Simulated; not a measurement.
# Magnetic state of MnMoN2 from several starts, part 2 of 2

A self-consistent run ends on one state, which hangs on the start. Several orders of MnMoN2 are therefore started and their energies compared.

Plane-wave spin-polarised DFT; first run at PBEsol; each input names its own settings.

So far, largest site moment (μB): step 2 (run 1 (ferro ++++)) 3.06; step 3 (order 2, typed as ferri ++−−) 3.13.

In doubt: couplings from runs with rigid moments are approximate, which bears on exchange couplings and what follows from them.

**4. Order 3, typed as antiferro q=(0,1/2,1/2) +−+−+−−+**

Level of this step: PBEsol; plane-wave spin-polarised DFT, collinear, default PAW files, self-consistent single point.

Wavevectors q are in fractions of the reciprocal vectors of the first cell as typed.

The cell is doubled to 16 atoms to hold this order.

File input.yaml:

```yaml
crystal:
  lattice:
    - [2.9249596777, 0.0, 0.0]
    - [-2.9249596776, 5.0661787718, 0.0]
    - [-1.4624798388, 2.5330893859, 11.11290431]
  atoms:
    - { symbol: Mn, position: [0.0, 0.0, 0.0], spin: 4.5 }
    - { symbol: Mn, position: [0.0, 0.5, 0.0], spin: -4.5 }
    - { symbol: Mn, position: [0.0, 0.75, 0.5], spin: 4.5 }
    - { symbol: Mn, position: [0.0, 0.25, 0.5], spin: -4.5 }
    - { symbol: Mo, position: [0.0, 0.625, 0.75], spin: 2.0 }
    - { symbol: Mo, position: [0.0, 0.125, 0.75], spin: -2.0 }
    - { symbol: Mo, position: [0.0, 0.875, 0.25], spin: -2.0 }
    - { symbol: Mo, position: [0.0, 0.375, 0.25], spin: 2.0 }
    - { symbol: "N", position: [0.66666667, 0.73338023, 0.86657287] }
    - { symbol: "N", position: [0.66666667, 0.23338023, 0.86657287] }
    - { symbol: "N", position: [0.33333333, 0.1500469, 0.36657287] }
    - { symbol: "N", position: [0.33333333, 0.6500469, 0.36657287] }
    - { symbol: "N", position: [0.66666667, 0.8499531, 0.63342713] }
    - { symbol: "N", position: [0.66666667, 0.3499531, 0.63342713] }
    - { symbol: "N", position: [0.33333333, 0.26661977, 0.13342713] }
    - { symbol: "N", position: [0.33333333, 0.76661977, 0.13342713] }
magnetization:
  spin_polarized: true
kpoints:
  mp_grid: { grid: [9, 9, 9] }
hamiltonian:
  xc: pbesol
scf:
  occupations: { method: fermi_dirac, width: 0.1 }
checkpoint:
  write: ground.run
  compress: false
  write_wavefunctions: false
  write_every: 100000
```

Launch:

```sh
> dft run input.yaml --threads 4 --pin off --max-ram 8192MiB --backend cpu --events-out ev --progress --plain --runs-dir out
```

Numbers of over 12 decimals in the logs are rounded to 6 here.

Output:

```text
[...]
Crystal: 16 atoms, lattice volume = 164.675 Å³
Basis set: ecut = 420 eV, 3209 PW (Γ)
Bands: 110, of which v1, the nominal top of the filled ones, is band 78 counted from 1 (77 counted from 0)
Symmetry: 2 space group operations
[...]
k-points: 205 of 729 (time reversal used)
[...]
Starting moments: Σ|m| = 26 μB on 8 of 16 sites
[...]
Free energy (F): -38099.801428 eV
[...]
Internal energy: -38099.642774 eV  (E = F + TS)
E sigma→0 (E₀):  -38099.722101 eV
Entropy (-TS):   -0.158654 eV (-9.916 meV/atom)
Fermi energy:    17.238468 eV
[...]
[key lines of the parts left out:]
SCF converged after 14 iterations
Magnetization: 0.0000 μB (78.0000 up, 78.0000 down)
```

Elapsed: 3.9 min, on 4 threads of Arm Neoverse V1, shared host; peak memory 4.1 GiB.

Site moment by atom:

```csv
atom,site moment (μB)
Mn1,3.51
Mn2,-3.51
Mn3,3.51
Mn4,-3.51
Mo5,0.00
Mo6,0.00
Mo7,-0.06
Mo8,0.06
N9,-0.04
N10,0.04
N11,-0.02
N12,0.02
N13,0.04
N14,-0.04
N15,-0.02
N16,0.02
```

The run ends antiferromagnetic, with moments up to 3.51 μB; some typed moments fell under 0.15 μB, 37.9 meV an atom below the first run in free energy.

**5. Order 4, typed as antiferro +−+−**

A self-consistent run from these starting moments shows which magnetic state they lead to.

input.yaml, the sections that differ from step 4:

```yaml
crystal:
  lattice:
    - [2.9249596777, 0.0, 0.0]
    - [-1.4624798388, 2.5330893859, 0.0]
    - [0.0, 0.0, 11.11290431]
  atoms:
    - { symbol: Mn, position: [0.0, 0.0, 0.0], spin: 4.5 }
    - { symbol: Mn, position: [0.0, 0.0, 0.5], spin: -4.5 }
    - { symbol: Mo, position: [0.0, 0.0, 0.75], spin: 2.0 }
    - { symbol: Mo, position: [0.0, 0.0, 0.25], spin: -2.0 }
    - { symbol: "N", position: [0.66666667, 0.33333333, 0.86657287] }
    - { symbol: "N", position: [0.33333333, 0.66666667, 0.36657287] }
    - { symbol: "N", position: [0.66666667, 0.33333333, 0.63342713] }
    - { symbol: "N", position: [0.33333333, 0.66666667, 0.13342713] }
kpoints:
  mp_grid: { grid: [10, 10, 2] }
# magnetization, hamiltonian, scf, checkpoint: as in step 4
```

Output:

```text
[...]
Crystal: 8 atoms, lattice volume = 82.338 Å³
Basis set: ecut = 420 eV, 1597 PW (Γ)
Bands: 55, of which v1, the nominal top of the filled ones, is band 39 counted from 1 (38 counted from 0)
Symmetry: 6 space group operations
[...]
k-points: 28 of 200 (time reversal used)
[...]
Starting moments: Σ|m| = 13 μB on 4 of 8 sites
[...]
Per-site moments (μB) at R_I (Å): [(3.131884, 0.927014), (-3.131873, 0.927014), (-1.2231686266285564e-6, 0.877959), (1.2835858146409467e-6, 0.877959), (0.011356, 0.877959), (-0.011354, 0.877959), (-0.011351, 0.877959), (0.011353, 0.877959)]
Free energy (F): -19049.681181 eV
[...]
Internal energy: -19049.556672 eV  (E = F + TS)
E sigma→0 (E₀):  -19049.618926 eV
Entropy (-TS):   -0.124509 eV (-15.564 meV/atom)
Fermi energy:    17.168476 eV
[...]
[key lines of the parts left out:]
SCF converged after 14 iterations
Magnetization: 0.0000 μB (39.0000 up, 39.0000 down)
```

Elapsed: 12 s, on 4 threads; peak memory 0.52 GiB; 46 s of CPU time.

The run ends antiferromagnetic, with moments up to 3.13 μB; some typed moments fell under 0.15 μB, 10.5 meV an atom below the first run in free energy.

**6. Ranking**

Lowest of the starts tried; no proof of the ground state; magnetic atoms are those with over 0.25 μB in the lowest state with moments; «order kept» is no where a typed moment turned over or fell under 0.15 μB. Ranking, by row:

```csv
typed order,final state,order kept,energy over the lowest (meV an atom),energy (meV a magnetic atom),largest moment (μB),net moment (μB a cell),atoms
"antiferro q=(0,1/2,1/2) +-+-+--+",antiferromagnetic,no,0,0,3.509,0,16
ferri ++--,antiferromagnetic,no,27.44,109.8,3.132,0,8
antiferro +-+-,antiferromagnetic,no,27.44,109.8,3.132,0,8
ferro ++++,ferromagnetic,no,37.95,151.8,3.056,6.894,8
```

**7. Summary of results**

* lowest state found: antiferromagnetic (typed antiferro q=(0,1/2,1/2) +−+−+−−+)
* largest site moment in that state: 3.51 μB
* net moment a cell in that state: 0 μB
* next state: antiferromagnetic, 110 meV a magnetic atom higher

In words: Of the runs that finished, the antiferromagnetic state from the start «antiferro q=(0,1/2,1/2) +−+−+−−+» lies lowest, with moments up to 3.51 μB, 110 meV a magnetic atom below the next, another antiferromagnetic state. A coupling run on the lowest state with moments reads a negative rotation (-24 meV a cell at q = (0.20, -0.20, 0.40) of its cell, a point of a coarse mesh), so another order, collinear or not, may lie lower; for orders in the ranking the self-consistent energies outweigh this reading.

**Limits.** The k meshes of the cells are not all equivalent, which blurs small differences. Only free energies at a smearing of 0.1 eV are compared; with states at the Fermi level the differences shift at zero width. Only 3 distinct collinear end states were compared; further patterns, canted and longer-period orders are not in the ranking. The cell is a computed entry of a database, at its computed volume; whether it is the phase that this substance takes at low temperature was not checked, so the results belong to this structure alone.

[Logs and program files are shortened in this print: banners, set-up blocks, solver, clock and traceback lines can be left out without a mark of their own.]

[Logs are printed without paths, hosts, clocks, repeated set-up lines and the standing remarks that a program may print on its own settings, such as how far it seeks lower states.]

[Hosts, paths, dates, database ids (printed as entryN), source tags and the programs' standing remarks are cut or masked in the printed files.]

[Where a cell is said to come from a database of computed structures, the database is the Materials Project.]
